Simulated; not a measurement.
# N_i (6-fold void) (−1) in a 54-atom cell of GaN (F-43m)

How does the lattice of GaN (F-43m) respond to N_i (6-fold void) at charge −1, and which states lie at the filling edge? The model is a cell of 54 host atoms with 1 N put in.

Program: an electronic-structure code. Level of theory: plane-wave PAW DFT, r2SCAN and HSE06; relaxation and single points of a defect supercell at fixed charge in a uniform background. Results are calculated unless marked as measured.

**1. Set-up**

The cell holds 55 atoms: 27 Ga and 28 N. Its edges and angles: a = 9.542 Å, b = 9.542 Å, c = 9.542 Å, α = 60.0°, β = 60.0°, γ = 60.0°. It derives from GaN (space group F-43m). Nearest the centre at fractional (0.208, 0.875, 0.708): N55 at 0.00 Å, Ga35 at 1.86 Å, N6 at 1.86 Å, Ga5 at 1.86 Å, Ga23 at 1.86 Å, N18 at 1.86 Å, N36 at 1.86 Å, N34 at 2.92 Å. The cell carries charge −1.

As a file:

```xyz
55
Lattice="0.0000 6.7473 6.7473 6.7473 0.0000 6.7473 6.7473 6.7473 0.0000" Properties=species:S:1:pos:R:3 pbc="T T T"
Ga    0.0000    0.0000    0.0000
N     1.1245    1.1245    1.1245
Ga    2.2491    2.2491    0.0000
N     3.3736    3.3736    1.1245
Ga    4.4982    4.4982    0.0000
N     5.6227    5.6227    1.1245
Ga    2.2491    0.0000    2.2491
N     3.3736    1.1245    3.3736
Ga    4.4981    2.2491    2.2491
N     5.6228    3.3736    3.3736
Ga    6.7473    4.4982    2.2491
N     7.8719    5.6227    3.3736
Ga    4.4982    0.0000    4.4982
N     5.6227    1.1245    5.6227
Ga    6.7473    2.2491    4.4982
N     7.8719    3.3736    5.6227
Ga    8.9964    4.4982    4.4982
N    10.1209    5.6227    5.6227
Ga    0.0000    2.2491    2.2491
N     1.1245    3.3736    3.3736
Ga    2.2491    4.4981    2.2491
N     3.3736    5.6228    3.3736
Ga    4.4982    6.7473    2.2491
N     5.6227    7.8719    3.3736
Ga    2.2491    2.2491    4.4981
N     3.3736    3.3736    5.6228
Ga    4.4981    4.4981    4.4981
N     5.6228    5.6228    5.6228
Ga    6.7473    6.7473    4.4981
N     7.8719    7.8719    5.6228
Ga    4.4982    2.2491    6.7473
N     5.6227    3.3736    7.8719
Ga    6.7473    4.4981    6.7473
N     7.8719    5.6228    7.8719
Ga    8.9964    6.7473    6.7473
N    10.1209    7.8719    7.8719
Ga    0.0000    4.4982    4.4982
N     1.1245    5.6227    5.6227
Ga    2.2491    6.7473    4.4982
N     3.3736    7.8719    5.6227
Ga    4.4982    8.9964    4.4982
N     5.6227   10.1209    5.6227
Ga    2.2491    4.4982    6.7473
N     3.3736    5.6227    7.8719
Ga    4.4981    6.7473    6.7473
N     5.6228    7.8719    7.8719
Ga    6.7473    8.9964    6.7473
N     7.8719   10.1209    7.8719
Ga    4.4982    4.4982    8.9964
N     5.6227    5.6227   10.1209
Ga    6.7473    6.7473    8.9964
N     7.8719    7.8719   10.1209
Ga    8.9964    8.9964    8.9964
N    10.1209   10.1209   10.1209
N    10.6832    6.1850    7.3095
```

Known beforehand: the electronic dielectric constant, 6.00, and the static one, 10.56, computed on the host (DFPT, PBEsol).

The cell's shortest repeat is 9.5 Å.

**2. Relaxation, r2SCAN**

Random displacements of about 0.05 Å break the site symmetry at the start, so that the relaxation can reach a distorted minimum if there is one. Forces are taken on a 2×2×2 shifted mesh. The cell holds 1 electron more than the neutral one, with a uniform background that keeps it neutral on the whole.

qm1.relax/input.yaml reads:

```yaml
crystal:
  lattice:
    - [0.0, 2.24909695, 2.24909695]
    - [2.24909695, 0.0, 2.24909695]
    - [2.24909695, 2.24909695, 0.0]
  atoms:
    - { symbol: Ga, position: [0.0, 0.0, 0.0] }
    - { symbol: "N", position: [0.25, 0.25, 0.25] }
  supercell: [3, 3, 3]
  defects:
    - { interstitial: { symbol: "N", position: [0.208333, 0.875, 0.708333] } }
total_charge: -1
basis:
  ecutwfc: 500
  xc_grid: 2
hamiltonian:
  xc: r2scan
  pseudopotentials: { kind: paw, paw: { folder: soft_1 } }
kpoints:
  mp_grid: { grid: [2, 2, 2], shift: [0.5, 0.5, 0.5] }
scf:
  occupations: { method: fixed }
  max_iter: 80
output:
  forces: true
  charged_corrections:
    epsilon: 6.0
    static_epsilon: 10.56
    defect_position: [0.208333, 0.875, 0.708333]
relax:
  f_tol: 0.02
  max_steps: 60
  random_displacement: { amplitude: 0.05, seed: 5465 }
checkpoint:
  write: "../qm1.relax.run"
  compress: false
  write_wavefunctions: true
  write_every: 100000
```

Launch:

```sh
$ dft run input.yaml --threads 32 --pin off --max-ram 84787MiB --backend cuda --events-out ev --progress --plain --runs-dir out --max-vram 78GiB
```

Numbers of over 12 decimals in the logs are rounded to 6 here.

The log of the run:

```text
[... repeated set-up lines and file paths are left out, and long positions are rounded to six places ...]
Engine: dft, aarch64-unknown-linux-gnu
Pseudopotentials: kind: paw
Pseudopotential: Ga, paw, valence charge 13, recommended cutoff 500 eV (meta_gga), soft_1/Ga.paw
Pseudopotential: N, paw, valence charge 5, recommended cutoff 500 eV (meta_gga), soft_1/N.paw
Functional definition: r2SCAN
  parameter k0 = 0.174
  parameter k1 = 0.065
  parameter a1 = 4.9479
  exchange = r2scan_x(k0 = k0, k1 = k1, a1 = a1)
  correlation = r2scan_c
[...]
Crystal: 55 atoms, lattice volume = 614.353 Å³
Basis set: ecut = 500 eV, 15593 PW (Γ), exchange–correlation on 144×144×144 points (8 copies of the dense FFT grid, shifted against one another)
Bands: 301, of which v1, the nominal top of the filled ones, is band 246 counted from 1 (245 counted from 0)
Symmetry: 1 space group operations
k-points: 4 of 8 (time reversal used)
Non-local potential: Ga, projectors of the file, l = 0: 2, l = 1: 2, l = 2: 3, l = 3: 1
Non-local potential: N, projectors of the file, l = 0: 2, l = 1: 2, l = 2: 1
PAW form: soft (Blöchl's): semilocal exchange-correlation on the pseudo side does not see the compensation charge
PAW frozen core: Ga, regenerated for the run's functional (the file was generated under x = pbe(κ = 0.804, μ = 0.219515), c = pbe(β = 0.066725))
PAW frozen core: N, regenerated for the run's functional (the file was generated under x = pbe(κ = 0.804, μ = 0.219515), c = pbe(β = 0.066725))
PAW one-centre angular grid: Ga, 590 points (default); XC on 160 Gauss nodes
PAW one-centre angular grid: N, 302 points (default); XC on 160 Gauss nodes
Initial density: superposition of atomic densities (chi_scale 0.1, normalization cell, long waves kept (reshape's long-wave potential 0.22 eV rms))
Initial wavefunctions: pseudopotential atomic-orbital guess
[...]
Functional: x = r2scan, c = r2scan; τ floored in thin density (d = 2e-4 eV/Å³)
SCF iter   1: F=—  HF=-113133.937418 eV  |Δ(HF+E_count)|=         —  Δρ=1.11e-1  dr2=6.37e1  dr2_τ=7.92e0  Hψ=3158
preconditioner: auto → Resta (q_TF=auto, 2.629 Å⁻¹)  ε∞=4.6  [insulator: Δε(μ)=0.132 eV  Ē_g=17.619 eV  n_scr=168 (ndim 8)  ℏωp=33.2 eV  f_vac=0.000  ε∞_Penn≈4.6]
SCF iter   2: F=—  HF=-113121.733923 eV  |Δ(HF+E_count)|=    1.22e1  Δρ=5.04e-2  dr2=8.83e0  dr2_τ=9.79e-1  Hψ=2310
[...]
SCF iter  11: F=-113122.930144 eV  HF=-113122.930146 eV  |Δ(HF+E_count)|=   3.44e-6  Δρ=2.82e-5  dr2=3.58e-6  dr2_τ=3.62e-7  Hψ=3510
SCF 1 converged in 11 iterations: F = -113122.930144 eV  dr2 = 3.58e-6
  greatest PAW one-centre occupation: 0.995 electrons in one spin orbital (limit 2), on the Ga atom at site 4 (counted from 0), in its partial waves of l = 2
relax step   1: F+E_penalty+E_count = -113122.93014378 eV  Δ(F+E_penalty+E_count) = +0.000e0 eV  max|allowed force component| = 4.746e0 eV/Å  Δτ_max = 0.0000 Å  (11 SCF iters, dr2 threshold 1.00e-5 eV, accepted)
[... the SCF cycles and remarks between the steps are left out from here to the last step ...]
relax step   2: F+E_penalty+E_count = -113125.94708381 eV  Δ(F+E_penalty+E_count) = -3.017e0 eV  max|allowed force component| = 3.616e0 eV/Å  Δτ_max = 0.1524 Å  (7 SCF iters, dr2 threshold 1.00e-4 eV, accepted)
relax step   3: F+E_penalty+E_count = -113127.69580961 eV  Δ(F+E_penalty+E_count) = -1.749e0 eV  max|allowed force component| = 2.490e0 eV/Å  Δτ_max = 0.2000 Å  (7 SCF iters, dr2 threshold 1.00e-4 eV, accepted)
relax step   4: F+E_penalty+E_count = -113128.39682825 eV  Δ(F+E_penalty+E_count) = -7.010e-1 eV  max|allowed force component| = 1.457e0 eV/Å  Δτ_max = 0.1888 Å  (6 SCF iters, dr2 threshold 1.00e-4 eV, accepted)
relax step   5: F+E_penalty+E_count = -113129.25333059 eV  Δ(F+E_penalty+E_count) = -8.565e-1 eV  max|allowed force component| = 1.191e0 eV/Å  Δτ_max = 0.2000 Å  (6 SCF iters, dr2 threshold 1.00e-4 eV, accepted)
relax step   6: F+E_penalty+E_count = -113129.68267649 eV  Δ(F+E_penalty+E_count) = -4.293e-1 eV  max|allowed force component| = 5.677e-1 eV/Å  Δτ_max = 0.2000 Å  (6 SCF iters, dr2 threshold 1.00e-4 eV, accepted)
relax step   7: F+E_penalty+E_count = -113129.87422392 eV  Δ(F+E_penalty+E_count) = -1.915e-1 eV  max|allowed force component| = 4.846e-1 eV/Å  Δτ_max = 0.1935 Å  (6 SCF iters, dr2 threshold 7.33e-5 eV, accepted)
relax step   8: F+E_penalty+E_count = -113130.02977284 eV  Δ(F+E_penalty+E_count) = -1.555e-1 eV  max|allowed force component| = 4.543e-1 eV/Å  Δτ_max = 0.2000 Å  (6 SCF iters, dr2 threshold 5.34e-5 eV, accepted)
relax step   9: F+E_penalty+E_count = -113130.01524545 eV  Δ(F+E_penalty+E_count) = +1.453e-2 eV  max|allowed force component| = 1.183e0 eV/Å  Δτ_max = 0.1914 Å  (6 SCF iters, dr2 threshold 1.00e-4 eV, rejected (line search))
relax step  10: F+E_penalty+E_count = -113130.09799256 eV  Δ(F+E_penalty+E_count) = -6.822e-2 eV  max|allowed force component| = 1.257e-1 eV/Å  Δτ_max = 0.0957 Å  (9 SCF iters, accepted)
relax step  11: F+E_penalty+E_count = -113130.10496946 eV  Δ(F+E_penalty+E_count) = -6.977e-3 eV  max|allowed force component| = 8.065e-3 eV/Å  Δτ_max = 0.0323 Å  (6 SCF iters, dr2 threshold 1.21e-6 eV, accepted)
[...]
iter 1 solved again at ethr=1.77e-10 eV; its pass at ethr=3.10e-3 eV (dr2=8.72e-7 eV) is discarded
[...]
SCF iter   3: F=-113130.104970 eV  HF=-113130.104970 eV  |Δ(HF+E_count)|=   4.88e-8  Δρ=3.27e-6  dr2=6.53e-8  dr2_τ=1.26e-9  Hψ=3732
SCF 12 converged in 3 iterations: F = -113130.104970 eV  dr2 = 6.53e-8
relax step  12: F+E_penalty+E_count = -113130.10497014 eV  Δ(F+E_penalty+E_count) = -6.783e-7 eV  max|allowed force component| = 7.938e-3 eV/Å  Δτ_max = 0.0000 Å  (3 SCF iters, accepted)
[...]
NSCF: frozen V_eff on 4 k-points
the band table was solved once a step of the walk had ended and its energy, with any forces and stress, was formed, with the checks that follow a solve (5188 applications of the Hamiltonian). They found nothing against the state; [...]
[...]
iter 1 solved again at ethr=1.34e-11 eV; its pass at ethr=3.10e-3 eV (dr2=6.57e-8 eV) is discarded
SCF iter   1: F=—  HF=-113130.104970 eV  |Δ(HF+E_count)|=         —  Δρ=3.27e-6  dr2=6.53e-8  dr2_τ=1.26e-9  Hψ=4325
[...]
SCF iter   2: F=-113130.104970 eV  HF=-113130.104970 eV  |Δ(HF+E_count)|=   2.53e-8  Δρ=2.21e-6  dr2=3.11e-8  dr2_τ=5.71e-10  Hψ=3107
SCF 13 converged in 2 iterations: F = -113130.104970 eV  dr2 = 3.11e-8
[...]
NSCF: frozen V_eff on 4 k-points
the band table was solved once a step of the walk had ended and its energy, with any forces and stress, was formed, with the checks that follow a solve (3872 applications of the Hamiltonian). They found nothing against the state; [...]
SCF converged after 2 iterations
Free energy (F): -113130.104970 eV
Harris-Foulkes:  -113130.104970 eV  (|F-HF|=1.64e-8)
Internal energy: -113130.104970 eV  (E = F + TS)
E sigma→0 (E₀):  -113130.104970 eV
Fermi energy:    11.160307 eV
--- Per-component energies (eV) ---
  E_band       = -330.335644
  E_kinetic    = 6655.387661
  E_local      = -38207.102548  (includes V_loc(G=0)·N_el)
  E_nonlocal   = -1391.730798
  E_hartree    = 24260.438611
  E_xc         = -3202.120340
  E_vxc        = -3885.719837  (∫ρ·V_xc dr)
  E_paw        = -57952.495544  (= ΣΔE_a)
  E_vpaw       = -12234.265432  (= ΣTr[D̂ρ^β])
  E_aug_tail   = 0.000578  (compensation charges beyond the density's cutoff)
  E_vtau       = 212.217614  (kinetic-family band-sum trace: ∫τ·v_τ [+ j·A + Jᵃ·Aᵃ] dr)
  E_ewald      = -43274.022012
  E_core_change = -18.460579  (= ΣΔE_core)
  E_smearing   = -0.000000  (= −TS)
  E_closure    = 0.000000  (closes the sum)
  E_deformation_potential = -18.265314  (in the stress; not in F)
  Σ components = -113130.104970   (vs F -113130.104970, Δ=0.00e0)
--- Forces (eV/Å), atoms counted from 1 ---
  atom   1  Ga    -0.00682625     0.00173671     0.00153047
  atom   2  N      0.00220329    -0.00055272     0.00125838
  [... 2 atoms left out ...]
  atom   5  Ga    -0.00242695     0.00433955     0.00176193
  atom   6  N      0.00108173    -0.00195060     0.00197255
  [... 49 more lines of this table ...]
  max |Σ_I F_I| component: 8.14e-4 eV/Å
--- Charged-cell corrections in eV (Makov–Payne, q = -1.000 e, ε = 10.560) ---
  F (periodic)     = -113130.104970  (uncorrected; the corrections below are reported, never added to it)
  E_corr1          = +0.231646  (monopole, q²α_M/2εL)
  F Makov-Payne    = -113129.873324  (F + E_corr1; no measured alignment; for a localised charge, not one spread in a band: unchecked)
  no potential alignment in this run, which stands beside a crystal: run the host's input off dft write-host-input, and read the two finished runs by dft place-levels (neither reads a slab, a wire or a sheet, whose cell leaves a vacuum)
--- Band table (eV) ---
  k-point 0: bands = ["-8.6117", "-7.1519", "-6.7188", "-6.5363", "-6.5258", "-6.5045", "-6.4149", "-6.4044", "-6.3954", "-6.3796", [... rest cut ...]
  k-point 1: bands = ["-8.6080", "-6.9978", "-6.8264", "-6.6998", "-6.5995", "-6.5386", "-6.4172", "-6.3717", "-6.3494", "-6.3191", [... rest cut ...]
--- Relaxed structure (12 steps of the walk, 11 accepted, 0 SCFs on fresh bases) ---
  F+E_penalty+E_count = -113130.10497014 eV   max|allowed force component| = 7.938e-3 eV/Å
  atoms:
    - { symbol: Ga, position: [0.001882, 0.003301, 0.000170] }
    - { symbol: N, position: [0.085182, 0.087143, 0.083930] }
    [... 2 atoms left out ...]
    - { symbol: Ga, position: [0.000750, 0.002352, 0.668950] }
    - { symbol: N, position: [0.083143, 0.091717, 0.751581] }
  [... 49 more lines of this table ...]
```

Elapsed: 11 s, on 1 × NVIDIA GB200 with 32 threads of Arm Neoverse V2, shared host; peak memory 2.1 GiB; 44 s of CPU time.

Step by step:

```
step  energy less that of the first step (eV)  largest force component (eV/Å)
   1                                   0.0000                          4.7457
   2                                  -3.0169                          3.6162
   3                                  -4.7657                          2.4902
   4                                  -5.4667                          1.4572
   5                                  -6.3232                          1.1907
   6                                  -6.7525                          0.5677
   7                                  -6.9441                          0.4846
   8                                  -7.0996                          0.4543
   9                                  -7.0851                          1.1831
  10                                  -7.1678                          0.1257
  11                                  -7.1748                          0.0081
  12                                  -7.1748                          0.0079
```

Relaxation step 9 was tried and not accepted.

The atoms that moved most (Å, from the sites as typed, ahead of the random displacement):

```
atom      dx      dy      dz  length
 N55  -0.325  -0.018  -1.123   1.169
 N18   0.238  -0.522  -0.502   0.762
Ga35  -0.113   0.143   0.164   0.245
Ga17  -0.112  -0.122  -0.101   0.194
 N36  -0.001   0.083   0.103   0.133
  N6   0.068   0.009   0.055   0.088
 N14   0.068   0.034   0.030   0.082
 N42   0.067  -0.013   0.032   0.076
```

The largest force component ends at 0.0079 eV/Å, within the tolerance of 0.02 eV/Å. The energy fell by 7.17 eV, counted from the randomly displaced start.

Neighbours of N55 at the end:

```
atom  distance (Å)
 N18         1.507
Ga35         1.795
 Ga5         1.974
Ga13         1.974
 N36         2.541
  N6         2.763
 N14         2.763
Ga17         2.929
```

Among the atoms that came to bonding distance: N18–N55 1.51 Å (from 1.86).

**3. Levels and charges at this geometry**

This run also reports how far each state near the gap is spread.

qm1.semi/input.yaml reads:

```yaml
crystal:
  checkpoint: "../qm1.relax.run"
  host: checkpoint
total_charge: -1
basis:
  ecutwfc: 500
  xc_grid: 2
hamiltonian:
  xc: r2scan
  pseudopotentials: { kind: paw, paw: { folder: soft_1 } }
kpoints:
  mp_grid: { grid: [2, 2, 2], shift: [0.5, 0.5, 0.5] }
scf:
  occupations: { method: fixed }
  max_iter: 80
output:
  forces: true
  charged_corrections:
    epsilon: 6.0
    static_epsilon: 10.56
    defect_position: [0.208333, 0.875, 0.708333]
  eigenvalues: true
  eigenstates: { localisation: true }
checkpoint:
  read: "../qm1.relax.run"
  write: "../qm1.semi.run"
  compress: false
  write_wavefunctions: false
  write_every: 100000
```

The log of the run:

```text
[...]
crystal.checkpoint: the structure is that of <dir>, a `relax` run, at its step 12: its result, under r2scan at a charge of -1 e; 55 atoms read, 0 with a starting moment; crystal.structure_sha256 for this input is
[...]
device memory: the entry about to start is reckoned to put 10.9 GiB on a device that reports 169.4 GiB free (of which the cap on the GPU budget leaves the run 78.0 GiB)
GPU FFT provider: cuFFT
GPU libraries: cuBLAS 13.8.1, cuFFT 12.4.0, cuSOLVER 12.3.2
GPU matrix products: emulated (plane waves: as basis.precision tells), large ones in fixed point in workspaces of 1.00 GiB
Crystal: 55 atoms, lattice volume = 614.353 Å³
Basis set: ecut = 500 eV, 15593 PW (Γ), exchange–correlation on 144×144×144 points (8 copies of the dense FFT grid, shifted against one another)
Bands: 301, of which v1, the nominal top of the filled ones, is band 246 counted from 1 (245 counted from 0)
Symmetry: 1 space group operations
[...]
k-points: 4 of 8 (time reversal used)
[...]
GPU buffer pool allocated for 373248 grid points (all kernels)
GPU transforms: local potential and band sums: pruned to the plane-wave sphere, on 72×72×72
[...]
SCF iter   1: F=—  HF=-113130.104970 eV  |Δ(HF+E_count)|=         —  Δρ=2.21e-6  dr2=3.11e-8  dr2_τ=5.71e-10  Hψ=2973
[...]
SCF iter   2: F=-113130.104970 eV  HF=-113130.104970 eV  |Δ(HF+E_count)|=   1.11e-8  Δρ=1.51e-6  dr2=1.49e-8  dr2_τ=2.65e-10  Hψ=2540
SCF 1 converged in 2 iterations: F = -113130.104970 eV  dr2 = 1.49e-8
[...]
SCF converged after 2 iterations
Free energy (F): -113130.104970 eV
[...]
Internal energy: -113130.104970 eV  (E = F + TS)
E sigma→0 (E₀):  -113130.104970 eV
Fermi energy:    11.160306 eV
[...]
--- Forces (eV/Å), atoms counted from 1 ---
  atom   1  Ga    -0.00682801     0.00173435     0.00152786
  atom   2  N      0.00220394    -0.00055341     0.00125970
  [... 1 atom left out ...]
  atom   4  N     -0.00012674     0.00215122     0.00664232
  atom   5  Ga    -0.00242324     0.00434268     0.00177295
  atom   6  N      0.00108155    -0.00194844     0.00197242
  [... 49 more lines of this table ...]
  max |Σ_I F_I| component: 8.23e-4 eV/Å
--- Charged-cell corrections in eV (Makov–Payne, q = -1.000 e, ε = 6.000 of the electrons, 10.560 with the ions) ---
[...]
E_corr1          = +0.407697  (monopole, q²α_M/2εL)
  F Makov-Payne    = n/a  (the rows are of the electrons' constant alone; dft place-levels tells what screens the charge)
[...]
--- Band table (eV) ---
[...]
```

Elapsed: 2.4 s, on 1 × NVIDIA GB200 with 32 threads; peak memory 1.7 GiB; 15 s of CPU time.

(Continued in part 2 of 2.)

[Logs are printed without paths, hosts, clocks, repeated set-up lines and the standing remarks that a program may print on its own settings, such as how far it seeks lower states.]

[Hosts, paths, dates, database ids (printed as entryN), source tags and the programs' standing remarks are cut or masked in the printed files.]

[A defect's name tells the site on which it was built; relaxed atoms can leave that site.]

[For some hosts the program warned that the k-mesh of the response run may be too coarse for force constants and the static dielectric constant; such warnings are not shown here.]
